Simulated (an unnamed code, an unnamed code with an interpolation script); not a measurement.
# Settings in Wannier-interpolated G0W0: PbF2 (Pnma), part 2 of 2

How do the Wannier model and the GW settings move the interpolated bands of PbF2 (Pnma)?

unnamed code; maximally localised Wannier functions, LDA, plane waves, PAW. Known limits of the many-body steps: not at the basis limit; no spin-orbit coupling; coarse k mesh.

So far. Step 3 (Wannier model on 4×4×2): Near the gap the model misses directly solved bands by 5.3 meV r.m.s. and by 72 meV at most in the window tested. This tests the starting bands, not the corrections carried with them.

The database entry behind the starting cell differs from later determinations by our own check (about 0.2 % short), so it need not match the best structure at ambient conditions.

### 5. G0W0: 4×4×2 mesh, 1414 empty bands, screening to 220 eV

Now the one-shot GW correction: screening in the RPA, then the self-energy of the levels asked for.

This step: G0W0 on LDA, plane waves, PAW.

Contents of input.yaml:

```yaml
crystal:
  lattice:
    - [6.42689, 0.0, 0.0]
    - [0.0, 3.89098, 0.0]
    - [0.0, 0.0, 7.63574]
  atoms:
    - { symbol: Pb, position: [0.756, 0.75, 0.103] }
    - { symbol: Pb, position: [0.244, 0.25, 0.897] }
    - { symbol: Pb, position: [0.744, 0.25, 0.603] }
    - { symbol: Pb, position: [0.256, 0.75, 0.397] }
    - { symbol: F, position: [0.142, 0.75, 0.085] }
    - { symbol: F, position: [0.858, 0.25, 0.915] }
    - { symbol: F, position: [0.358, 0.25, 0.585] }
    - { symbol: F, position: [0.642, 0.75, 0.415] }
    - { symbol: F, position: [0.551, 0.75, 0.814] }
    - { symbol: F, position: [0.449, 0.25, 0.186] }
    - { symbol: F, position: [0.949, 0.25, 0.314] }
    - { symbol: F, position: [0.051, 0.75, 0.686] }
kpoints:
  mp_grid: { grid: [4, 4, 2] }
hamiltonian:
  xc: lda
scf:
  occupations: { method: fixed }
gw:
  n_empty_bands: 1414
  ecut_chi: 220.0
  qp_bands: [v24, c10]
  screening: { model: contour_deformation }
```

The run is started by

```bash
> dft run input.yaml --threads 16 --pin off --max-ram 64512MiB --backend cuda --events-out ev --progress --plain --runs-dir out --devices 1 --max-vram 78GiB
```

Numbers of over 12 decimals in the logs are rounded to 6 here.

Output:

```text
GPUs: using 1 of 1 available (devices: 1).
[...]
Crystal: 12 atoms, lattice volume = 190.946 Å³
Basis set: ecut = 420 eV, 3749 PW (Γ)
Bands: 68, of which v1, the nominal top of the filled ones, is band 56 counted from 1 (55 counted from 0)
Symmetry: 8 space group operations
[...]
k-points: 18 of 32
[...]
16    50      4.1367   -30.8751     6.2733   -23.4512  0.7091     2.9566     2.9861  root
    16    51      4.1367   -30.8751     6.2733   -23.4512  0.7091     2.9566     2.9861  root
[...]
17    63     12.2627   -10.8116    -3.9041   -15.9416  0.8037    13.5105    13.4886  root
    17    64     12.2627   -10.8116    -3.9041   -15.9416  0.8037    13.5105    13.4886  root
    17    65     13.1677   -11.0233    -4.1310   -16.4666  0.8014    14.5070    14.4799  root
    17    66     13.1677   -11.0233    -4.1310   -16.4666  0.8014    14.5070    14.4799  root
[key lines of the parts left out:]
SCF converged after 8 iterations
```

Run time: 4.1 min. Hardware: 1 × NVIDIA GB200 (shared by 2 runs) with 16 threads of Arm Neoverse V2, shared host; peak memory 5.3 GiB; 12 min of CPU time.

The G0W0 gap on the mesh is 6.102 eV.

### 6. G0W0: 4×4×2 mesh, 657 empty bands, screening to 132 eV

input.yaml: that of step 5 with these lines changed.

```diff
@@ -25,4 +25,4 @@
 gw:
-  n_empty_bands: 1414
-  ecut_chi: 220.0
+  n_empty_bands: 657
+  ecut_chi: 132
   qp_bands: [v24, c10]
```

Output:

```text
GPUs: using 1 of 1 available (devices: 1).
[...]
Crystal: 12 atoms, lattice volume = 190.946 Å³
Basis set: ecut = 420 eV, 3749 PW (Γ)
Bands: 68, of which v1, the nominal top of the filled ones, is band 56 counted from 1 (55 counted from 0)
Symmetry: 8 space group operations
[...]
k-points: 18 of 32
[...]
16    50      4.1367   -30.8751     6.4389   -23.4512  0.7124     3.1306     3.1517  root
    16    51      4.1367   -30.8751     6.4389   -23.4512  0.7124     3.1306     3.1517  root
[...]
17    63     12.2627   -10.8116    -3.7912   -15.9416  0.8041    13.6286    13.6016  root
    17    64     12.2627   -10.8116    -3.7912   -15.9416  0.8041    13.6286    13.6016  root
    17    65     13.1677   -11.0233    -4.0112   -16.4666  0.8018    14.6329    14.5998  root
    17    66     13.1677   -11.0233    -4.0112   -16.4666  0.8018    14.6329    14.5998  root
[key lines of the parts left out:]
SCF converged after 8 iterations
```

Wall time 55 s (1 × NVIDIA GB200 (shared by 2 runs) with 16 threads); peak memory 2.8 GiB; 2.3 min of CPU time.

The G0W0 gap on the mesh is 5.937 eV.

### 7. G0W0: 4×4×2 mesh, 1414 empty bands, screening to 220 eV, plasmon pole

input.yaml: that of step 6 with these lines changed.

```diff
@@ -25,5 +25,5 @@
 gw:
-  n_empty_bands: 657
-  ecut_chi: 132
+  n_empty_bands: 1414
+  ecut_chi: 220.0
   qp_bands: [v24, c10]
-  screening: { model: contour_deformation }
+  screening: { model: godby_needs }
```

Output:

```text
GPUs: using 1 of 1 available (devices: 1).
[...]
Crystal: 12 atoms, lattice volume = 190.946 Å³
Basis set: ecut = 420 eV, 3749 PW (Γ)
Bands: 68, of which v1, the nominal top of the filled ones, is band 56 counted from 1 (55 counted from 0)
Symmetry: 8 space group operations
[...]
k-points: 18 of 32
[...]
16    50      4.1367   -30.8751     6.3110   -23.4512  0.7584     3.0158     3.0238  root
    16    51      4.1367   -30.8751     6.3110   -23.4512  0.7584     3.0158     3.0238  root
[...]
17    63     12.2627   -10.8116    -3.7667   -15.9416  0.8345    13.6345    13.6261  root
    17    64     12.2627   -10.8116    -3.7667   -15.9416  0.8345    13.6345    13.6261  root
    17    65     13.1677   -11.0233    -3.9853   -16.4666  0.8340    14.6352    14.6257  root
    17    66     13.1677   -11.0233    -3.9853   -16.4666  0.8340    14.6352    14.6257  root
[key lines of the parts left out:]
SCF converged after 8 iterations
```

Wall time 6.6 min (1 × NVIDIA GB200 (shared by 2 runs) with 16 threads); peak memory 13 GiB; 42 min of CPU time.

The G0W0 gap on the mesh is 6.054 eV.

### 8. Interpolated results

Times are wall times on 1 × NVIDIA GB200 (shared by 2 runs) with 16 threads of Arm Neoverse V2, shared host, good to a factor of about two.

```csv
GW mesh,empty bands,cutoff (eV),frequency,gap on mesh (eV),gap over zone (eV),direct gap (eV),valence width (eV),GW time
4×4×2,1414,220,contour deformation,6.102,6.102,6.190,4.167,4.1 min
4×4×2,657,132,contour deformation,5.937,5.937,6.037,4.298,55 s
4×4×2,1414,220,plasmon pole,6.054,6.054,6.153,4.435,6.6 min
```

### 9. Outcome

```yaml
4x4x2_mesh_1414_empty_bands_screening_to_220_ev: 6.10 eV
4x4x2_mesh_657_empty_bands_screening_to_132_ev: 5.94 eV
4x4x2_mesh_1414_empty_bands_screening_to_220_ev_plasmon_pole: 6.05 eV
```

What this shows: The largest change, −0.17 eV in the gap over the zone, comes with 4×4×2 mesh, 657 empty bands, screening to 132 eV. The first run is a reference, not a converged one, and where a row moves several settings no single cause can be named. Coarser Wannier mesh (4×4×2): the miss near the gap goes from under 1 (the model on 8×8×4) to 5 meV and the total spread from 54.9 to 51.8 Å². Nothing frozen (4×4×2): the miss near the gap goes from 5 (the model on 4×4×2) to 5 meV and the total spread from 51.8 to 51.8 Å². With 4×4×2 mesh, 657 empty bands, screening to 132 eV the gap over the zone moves by −0.17 eV and that on the mesh by −0.17 eV. With 4×4×2 mesh, 1414 empty bands, screening to 220 eV, plasmon pole the gap over the zone moves by −0.05 eV and that on the mesh by −0.05 eV. Gaps over the zone and on the mesh differ where an edge lies off the mesh, or where a GW run starts from another density: the starting gap over the zone is 4.074 eV, on the GW meshes it is 4.074 eV. The 4×4×2 mesh is coarse for this cell (its supercell is 15 Å along the shortest edge). The RPA ε∞ on it, from the LDA start, is 3.64, 3.70 and 3.73; such meshes misread the long-range screening, most where the gap is narrow. Where an edge is built on 6p states of lead, bismuth or thallium, scalar-relativistic gaps usually stand too wide, by a few tenths to over one eV. The many-body steps are scalar-relativistic: spin-orbit coupling is not in them.

[Paths, hosts, dates, memory and timing lines, banners, echoed tables and standing remarks are left out of the program output.]

[Logs are printed without paths, hosts, clocks, repeated set-up lines and the standing remarks that a program may print on its own settings, such as how far it seeks lower states.]

[Runs of the session that timed out or met a known fault of the program may be left out.]

[Hosts, paths, dates, database ids (printed as entryN), source tags and the programs' standing remarks are cut or masked in the printed files.]
